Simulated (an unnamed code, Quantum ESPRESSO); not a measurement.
# KBr (Pm-3m): Raman and infrared activity, part 3 of 3

Which lines does KBr (Pm-3m) show in Raman and infrared spectra?

Quantum ESPRESSO 8.0 development, patched; DFT LDA, scalar-relativistic, plane waves, PseudoDojo norm-conserving pseudopotentials.

So far, mean static dielectric tensor (ions relaxed, fixed cell): step 6 (zone-centre analysis) 7.41. The relaxed cell has a = 3.827 Å (conventional setting).

### 8. Sum rules set otherwise: a sum rule for molecules or wires on a crystal

This rule also removes rotations, which suits molecules and not a crystal; it is tried to see the harm.

The input, dynmat.in:

```
&INPUT
  fildyn = 'g.dyn'
  asr    = 'zero-dim'
  fileig = 'dynmat.eig'
  lperm  = .true.
/
```

Command:

```
> dynmat.x -in dynmat.in > dynmat.out
```

The program printed:

```text
[banner, memory and clock lines left out]
Program DYNMAT v.8.0dev

     Reading Dynamical Matrix from file g.dyn
     ...Force constants read
     ...epsilon and Z* read
     ...Raman cross sections read
     Warning: this looks like a crystal, not a molecule in a box: use asr = 'crystal'
     Acoustic Sum Rule: || Z*(ASR) - Z*(orig)|| =    9.022912E-03
     Acoustic Sum Rule: ||dyn(ASR) - dyn(orig)||=    6.326631E-02
     Message from routine dynmat:
     WARNING: the charges keep any dipole. Ignore the strengths of the modes set to zero; with q typed a rigid rotation may get a frequency
     A direction for q was not specified:TO-LO splitting will be absent

     Polarizability (A^3 units)
     multiply by 0.582871 for Clausius-Mossotti correction (not under assume_isolated = 'mt')
         9.578558    0.000000    0.000000
         0.000000    9.578558    0.000000
         0.000000    0.000000    9.578558

     IR activities are in (D/A)^2/amu units

# mode   [cm-1]    [THz]      IR
    1     -0.00   -0.0000    0.6381
    2     -0.00   -0.0000    0.5017
    3     -0.00   -0.0000    0.0463
    4      0.00    0.0000    0.7201
    5      0.00    0.0000    0.6181
    6    106.10    3.1808    1.2621

Electronic dielectric permittivity tensor (relative, adimensional)
         3.146935    0.000000    0.000000
         0.000000    3.146935    0.000000
         0.000000    0.000000    3.146935

 ... with zone-center polar mode contributions
         4.568646    1.421711    1.421711
         1.421711    4.568646    1.421711
         1.421711    1.421711    4.568646
```

Hardware: 1 thread of Intel Xeon Platinum 8488C (Sapphire Rapids), shared host.

The program raised no error, yet the settings are not those of a careful run.

The fault: a sum rule for molecules or wires on a crystal; 2 optical modes are projected out to zero frequency, as if they were rotations, and the static dielectric tensor is spoilt.

For a crystal the rule has to be 'simple' or 'crystal'.

Zone-centre frequencies as printed; negative means imaginary. Modes:

```csv
mode,frequency (cm⁻¹)
1,0
2,0
3,0
4,0
5,0
6,106.1
```

### 9. The LO-TO splitting (1 0 0)

A longitudinal polar mode sets up a macroscopic field that stiffens it; the term hangs on the direction from which q goes to zero.

The input, dynmat.in:

```
&INPUT
  fildyn = 'g.dyn'
  asr    = 'simple'
  fileig = 'dynmat.eig'
  q(1)   = 1.0
  q(2)   = 0.0
  q(3)   = 0.0
/
```

Command:

```
> dynmat.x -in dynmat.in > dynmat.out
```

The program printed:

```text
[banner, memory and clock lines left out]
Program DYNMAT v.8.0dev

     Reading Dynamical Matrix from file g.dyn
     ...Force constants read
     ...epsilon and Z* read
     ...Raman cross sections read

     Polarizability (A^3 units)
     multiply by 0.582871 for Clausius-Mossotti correction (not under assume_isolated = 'mt')
         9.578558    0.000000    0.000000
         0.000000    9.578558    0.000000
         0.000000    0.000000    9.578558

     IR activities are in (D/A)^2/amu units

# mode   [cm-1]    [THz]      IR
    1     -0.00   -0.0000    0.0000
    2     -0.00   -0.0000    0.0000
    3     -0.00   -0.0000    0.0000
    4    106.10    3.1809    1.2621
    5    106.10    3.1809    1.2621
    6    162.84    4.8817    1.2621
```

Numbers from this step:

```
highest mode moved by the LO-TO term : 162.8 cm⁻¹
```

Zone-centre frequencies as printed; negative means imaginary. Modes:

```csv
mode,frequency (cm⁻¹)
1,0
2,0
3,0
4,106.1
5,106.1
6,162.8
```

The field moves one mode, from 106 to 163 cm⁻¹; the others stay.

### 10. A second program

A second program on the same cell, potentials, cutoff and meshes tests the implementation of the phonon response, not its convergence. Its field response is summed in its own way. Its k mesh is centred on Γ.

This step: DFT LDA, scalar-relativistic, plane waves, PseudoDojo norm-conserving pseudopotentials (unnamed code).

The input, input.yaml:

```yaml
crystal:
  lattice:
    - [3.827339785, 0.0, 0.0]
    - [0.0, 3.827339785, 0.0]
    - [0.0, 0.0, 3.827339785]
  atoms:
    - { symbol: K, position: [0.0, 0.0, 0.0] }
    - { symbol: Br, position: [0.5, 0.5, 0.5] }
kpoints:
  mp_grid: { grid: [6, 6, 6] }
hamiltonian:
  xc: lda
  pseudopotentials: { kind: nc, accuracy: standard }
scf:
  occupations: { method: fixed }
output:
  eigenvalues: true
basis:
  ecutwfc: 979.61
phonons:
  method: dfpt
  dielectric: true
  rigid_motions: translations
  raman: true
```

Command:

```
> dft run input.yaml --threads 2 --pin off --max-ram 4096MiB --backend cpu --events-out ev --progress --plain --runs-dir out
```

The program printed:

```text
Engine: dft, x86_64-unknown-linux-gnu
Pseudopotentials: kind: nc
Pseudopotential: K, nc, valence charge 9, recommended cutoff 979.609905 eV (normal), K.nc.paw (PseudoDojo's, or run here from an input of PseudoDojo's; its table is named by hamiltonian.pseudopotentials.accuracy)
Pseudopotential: Br, nc, valence charge 7, recommended cutoff 598.650497 eV (normal), Br.nc.paw (PseudoDojo's, or run here from an input of PseudoDojo's; its table is named by hamiltonian.pseudopotentials.accuracy)
Functional definition: SPW92
  exchange = slater_x
  correlation = pw_c
Crystal: 2 atoms, lattice volume = 56.065 Å³
Basis set: ecut = 979.61 eV, 3887 PW (Γ), exchange–correlation on 80×80×80 points (8 copies of the dense FFT grid, shifted against one another)
Bands: 12, of which v1, the nominal top of the filled ones, is band 8 counted from 1 (7 counted from 0)
Symmetry: 48 space group operations
k-points: 40 of 216 (irreducible under 8 space group operations, time reversal used)
Non-local potential: K, projectors of the file, l = 0: 2, l = 1: 2, l = 2: 2
Non-local potential: Br, projectors of the file, l = 0: 2, l = 1: 2, l = 2: 2
Initial density: superposition of atomic densities (chi_scale 0.1, normalization cell, long waves kept (reshape's long-wave potential 0.00 eV rms))
Initial wavefunctions: pseudopotential atomic-orbital guess
Functional: x = slater, c = lda
SCF iter   1: F=—  HF=-1247.826823 eV  |F-HF|=—  |Δ(HF+E_count)|=         —  Δρ=4.12e-2  dr2=1.58e0  ethr=3.10e-3  ⟨swp⟩=6.4  Hψ=3136  notcnv=0  defer=68
preconditioner: auto → none  [insulator: Δε(μ)=2.941 eV  Ē_g=14.651 eV  n_scr=6 (ndim 8)  ℏωp=18.6 eV  f_vac=0.000  ε∞_Penn≈2.6]
SCF iter   2: F=—  HF=-1247.142076 eV  |F-HF|=—  |Δ(HF+E_count)|=   6.85e-1  Δρ=8.89e-3  dr2=5.06e-2  ethr=3.10e-3  ⟨swp⟩=3.7  Hψ=1466  notcnv=0  defer=66
SCF iter   3: F=—  HF=-1247.128973 eV  |F-HF|=—  |Δ(HF+E_count)|=   1.31e-2  Δρ=3.88e-3  dr2=6.32e-3  ethr=3.16e-4  ⟨swp⟩=2.0  Hψ=679  notcnv=0  defer=72
SCF iter   4: F=—  HF=-1247.128398 eV  |F-HF|=—  |Δ(HF+E_count)|=   5.75e-4  Δρ=7.41e-4  dr2=2.10e-4  ethr=3.95e-5  ⟨swp⟩=4.0  Hψ=857  notcnv=0  defer=74
SCF iter   5: F=—  HF=-1247.128437 eV  |F-HF|=—  |Δ(HF+E_count)|=   4.00e-5  Δρ=5.38e-5  dr2=1.45e-6  ethr=1.31e-6  ⟨swp⟩=2.6  Hψ=707  notcnv=0  defer=74
SCF iter   6: F=—  HF=-1247.128441 eV  |F-HF|=—  |Δ(HF+E_count)|=   3.56e-6  Δρ=1.14e-5  dr2=9.19e-8  ethr=9.04e-9  ⟨swp⟩=2.7  Hψ=860  notcnv=0  defer=70
SCF iter   7: F=—  HF=-1247.128441 eV  |F-HF|=—  |Δ(HF+E_count)|=   2.83e-8  Δρ=2.26e-6  dr2=2.09e-9  ethr=5.75e-10  ⟨swp⟩=2.5  Hψ=795  notcnv=0  defer=70
SCF iter   8: F=-1247.128441 eV  HF=-1247.128441 eV  |F-HF|=4.46e-11  |Δ(HF+E_count)|=  3.82e-10  Δρ=2.93e-7  dr2=6.16e-11  ethr=1.00e-12  ⟨swp⟩=14.1  Hψ=4755  notcnv=0
SCF 1 converged in 8 iterations: F = -1247.128441 eV  dr2 = 6.16e-11
DFPT response loops at Γ: preconditioner auto → none (the input reference at scf.mixing.eps_inf says where Resta's filter doesn't serve); β = 0.50; Broyden in place of MSR1
── the response to a field inside a basis, on 10×10×10 k-points: an SCF that follows is theirs, and a resumed run solves both again ──
Bands: 9, of which v1, the nominal top of the filled ones, is band 8 counted from 1 (7 counted from 0)
k-points: 35 of 1000
Initial density: handed on by an earlier stage of this run
Initial wavefunctions: pseudopotential atomic-orbital guess (no wavefunctions were taken with the density)
Eigensolver: Dense (35 Hₖ)
SCF iter   1: F=—  HF=-1247.127638 eV  |F-HF|=—  |Δ(HF+E_count)|=         —  Δρ=5.77e-5  dr2=3.55e-7  ethr=1.00e-1
preconditioner: auto → none  [insulator: Δε(μ)=4.359 eV  Ē_g=13.561 eV  n_scr=6 (ndim 8)  ℏωp=18.6 eV  f_vac=0.000  ε∞_Penn≈2.9]
SCF iter   2: F=—  HF=-1247.127638 eV  |F-HF|=—  |Δ(HF+E_count)|=   2.99e-7  Δρ=2.89e-5  dr2=6.21e-8  ethr=2.22e-9
SCF iter   3: F=—  HF=-1247.127638 eV  |F-HF|=—  |Δ(HF+E_count)|=   1.10e-7  Δρ=6.64e-6  dr2=6.44e-9  ethr=3.88e-10
SCF iter   4: F=-1247.127639 eV  HF=-1247.127639 eV  |F-HF|=2.73e-12  |Δ(HF+E_count)|=   4.75e-9  Δρ=1.47e-7  dr2=6.35e-12  ethr=4.02e-11
SCF 1 converged in 4 iterations: F = -1247.127639 eV  dr2 = 6.35e-12
DFPT response loops at Γ: mixed as the last ones told, above
DFPT response loops at Γ: mixed as the last ones told, above
WARN: field response: ε∞ stands inside a basis, on 10×10×10 points; the force constants stand on the 6×6×6 k-mesh, whose period is 13.72 times the interband length at k = (0.0000, 0.0000, 0.0000), direct gap 4.356 eV, under 14: take them and everything formed from them as unconverged, and compare with a denser kpoints.mp_grid
SCF converged after 8 iterations
Free energy (F): -1247.128441 eV
Harris-Foulkes:  -1247.128441 eV  (|F-HF|=4.46e-11)
Internal energy: -1247.128441 eV  (E = F + TS)
E sigma→0 (E₀):  -1247.128441 eV
Fermi energy:    3.519272 eV
--- Per-component energies (eV) ---
  E_band       = -104.091028
  E_kinetic    = 400.347453
  E_local      = -840.920096  (includes V_loc(G=0)·N_el)
  E_nonlocal   = 179.504562
  E_hartree    = 209.369411
  E_xc         = -311.488536
  E_vxc        = -261.761911  (∫ρ·V_xc dr)
  E_ewald      = -883.941236
  E_smearing   = -0.000000  (= −TS)
  E_closure    = 0.000000  (closes the sum)
  Σ components = -1247.128441   (vs F -1247.128441, Δ=0.00e0)
--- Band table (eV; the first three rows and the last of 40) ---
  k-point 0: bands = [... 4 lower, -8.2323, 3.1967, 3.1967, 3.1967, 7.5527, 8.8430, 8.8430, 13.3145]
  k-point 1: bands = [... 4 lower, -8.1882, 2.4513, 3.1920, 3.1920, 8.2656, 9.0833, 9.6249, 13.2345]
  k-point 2: bands = [... 4 lower, -8.0866, 1.3832, 3.1808, 3.1808, 9.5093, 9.7556, 11.1734, 13.2526]
  k-point 39: bands = [... 4 lower, -8.4244, 1.5746, 1.5746, 1.5746, 11.0010, 11.0010, 11.0010, 13.3851]
--- Phonons (Γ-DFPT): 2 representative perturbations + reference, on 40 of 216 k-points (Σ response iterations 7) ---
  k mesh reduced under 8 symmetry operations, with k and −k counted as one. Each operation leaves every solved perturbation unchanged. A smaller set is not considered because the run solves the response to a homogeneous field
  ASR residual: 3.877e-4 → 0.000e0 eV/Å²; symmetrization residual: 3.806e-8 eV/Å²
  ASR residual per site (eV/Å²): 3.88e-4 1.46e-4
  Γ frequencies (cm⁻¹): 0.00 0.00 0.00 106.09 106.09 106.09
  ε∞ (high-frequency dielectric tensor):
        3.132199     0.000000     0.000000
        0.000000     3.132199     0.000000
        0.000000     0.000000     3.132199
  ε⁰ (static dielectric tensor: ions relaxed, cell fixed):
        7.368411    -0.000000    -0.000000
       -0.000000     7.368411     0.000000
       -0.000000     0.000000     7.368411
  ε⁰ − ε∞ (ionic part):
        4.236212    -0.000000    -0.000000
       -0.000000     4.236212     0.000000
       -0.000000     0.000000     4.236212
  softest optical mode at Γ: 106.09 cm⁻¹; the repairs (sum rule, projections) moved no ω² at Γ by more than (1.64 cm⁻¹)²
  Born effective charges Z* (e; rows j = field, columns β = displacement):
    site 0:
         1.19427    0.00000    0.00000
        -0.00000    1.19427    0.00000
        -0.00000    0.00000    1.19427
    site 1:
        -1.19427   -0.00000    0.00000
         0.00000   -1.19427    0.00000
         0.00000    0.00000   -1.19427
  Z* charge neutrality: 2.828e-4 e pre-enforcement
  solved inside a basis spanned on kpoints, on 10×10×10 k-points: ε∞ is read to err by 6.9e-3, Z* by 9.6e-3 e (field_mesh: kpoints solves on kpoints); Z* is corrected for what the basis lacks
  Raman tensors (in the event stream and the table raman_tensors.tsv): an entry may err by 1.2e-3 Å², one of the second-order susceptibility by 2.5e-20 pm/V (basis, points and sum rule); their sum over the sites missed zero by 6.565e-21 Å² ahead of its enforcement
  optical modes at Γ without the LO–TO term, one row a degenerate level:
      ω (cm⁻¹)  modes    IR ((D/Å)²/amu)  static Raman (Å⁴/amu)  depolarisation
        106.09      3             3.7603                 0.0000               —
  optical modes at Γ + LO–TO along q̂ = [1.0000, 0.0000, 0.0000]:
      ω (cm⁻¹)  modes    IR ((D/Å)²/amu)  static Raman (Å⁴/amu)  depolarisation
        106.09      2             2.5068                 0.0000               —
        162.73      1             1.2534                 0.0000               —
  optical modes at Γ + LO–TO along q̂ = [0.0000, 1.0000, 0.0000]:
      ω (cm⁻¹)  modes    IR ((D/Å)²/amu)  static Raman (Å⁴/amu)  depolarisation
        106.09      2             2.5068                 0.0000               —
        162.73      1             1.2534                 0.0000               —
  optical modes at Γ + LO–TO along q̂ = [0.0000, 0.0000, 1.0000]:
      ω (cm⁻¹)  modes    IR ((D/Å)²/amu)  static Raman (Å⁴/amu)  depolarisation
        106.09      2             2.5068                 0.0000               —
        162.73      1             1.2534                 0.0000               —
```

Elapsed: 58 s, on 2 threads; peak memory 0.81 GiB; 1.9 min of CPU time.

This step gave:

- sum-rule residual before enforcement: 3.88e-4 eV/Å²
- miss of the charge sum rule: 2.83e-4 e
- estimated error of the dielectric tensor: 0.006861
- estimated error of the Born charges: 0.009577 e
- mean high-frequency dielectric constant: 3.132
- largest Born charge in size (third of the trace): 1.194 e
- mean static dielectric constant: 7.368
- highest mode moved by the LO-TO term: 162.7 cm⁻¹

Transverse modes. Infrared lines, with heights relative to the strongest:

```csv
position (cm⁻¹),label,"IR intensity ((D/Å)²/amu), degenerate modes summed, relative"
106,T1u,100
```

The log warns that the force constants on this k mesh are to be taken as unconverged.

### 11. Side by side: QE PseudoDojo and the unnamed code, PseudoDojo

Numbers from this step:

```yaml
root_mean_square_difference: 0.01 cm⁻¹
largest_difference: 0.01 cm⁻¹
```

Frequencies side by side, by row:

```csv
q (reciprocal lattice),mode,QE PseudoDojo (cm⁻¹),"unnamed code, PseudoDojo (cm⁻¹)"
0 0 0,1,0,0
0 0 0,2,0,0
0 0 0,3,0,0
0 0 0,4,106.1,106.1
0 0 0,5,106.1,106.1
0 0 0,6,106.1,106.1
```

The two runs side by side. Further quantities:

```csv
quantity,QE PseudoDojo,"unnamed code, PseudoDojo"
mean ε∞,3.147,3.132
"largest Born charge in size (e; the first before, the second after the charge sum rule)",1.202,1.194
summed IR intensity ((D/Å)²/amu),3.786,3.76
```

At the zone centre the largest difference (acoustic modes at Γ apart) is 0.009 % of the highest mode.

### 12. Results

| Item | Value |
| --- | --- |
| space group after relaxation | Pm-3m |
| volume per atom | 28.0 Å³ |
| gap on the k-mesh | 4.03 eV |
| highest optical zone-centre mode (no LO-TO term) | 106.1 cm⁻¹ |
| highest mode moved by the LO-TO term | 162.8 cm⁻¹ |
| mean high-frequency dielectric constant | 3.15 |
| largest Born charge in size (third of the trace) | 1.20 e |
| mean static dielectric constant | 7.41 |
| imaginary optical modes at the zone centre (no q mesh in this session) | none |
| largest difference from the unnamed code, PseudoDojo | 0.01 cm⁻¹ |

**Reading.** No mode is Raman active in this structure; the strongest infrared line lies at 106 cm⁻¹. At the LDA level the optical modes of KBr (Pm-3m) at the zone centre (no LO-TO term) lie at 106 cm⁻¹. Along the directions run, the highest mode that the macroscopic field moves lies at 163 cm⁻¹. Lattice motion raises the mean dielectric constant from 3.147 to 7.412. The Born charge of Br is -1.202 e against a formal charge of -1, somewhat above it. The Lyddane-Sachs-Teller relation holds: (ωLO/ωTO)² is 2.36 and ε₀/ε∞ is 2.36. QE PseudoDojo and the unnamed code, PseudoDojo agree to 0.01 cm⁻¹ (0.009 % of the highest mode compared) on all solved modes but the acoustic ones at Γ, without the LO-TO term. These are harmonic frequencies at zero temperature: anharmonic shifts and linewidths and thermal expansion are left out. The unnamed code's log warns that force constants on this k mesh are to be taken as unconverged, an error that the frequencies of both programs share. The build is a development version in which the Raman tensors of release 7.5 are mended; dynmat.x leaves out the electro-optic term of LO lines. The structure comes from a database and need not be the phase that is stable at ambient conditions.

[Host names and launcher messages were left out of these logs when they were recorded.]

[Logs are printed without paths, hosts, clocks, repeated set-up lines and the standing remarks that a program may print on its own settings, such as how far it seeks lower states.]

[Hosts, paths, dates, database ids (printed as entryN), source tags and the programs' standing remarks are cut or masked in the printed files.]
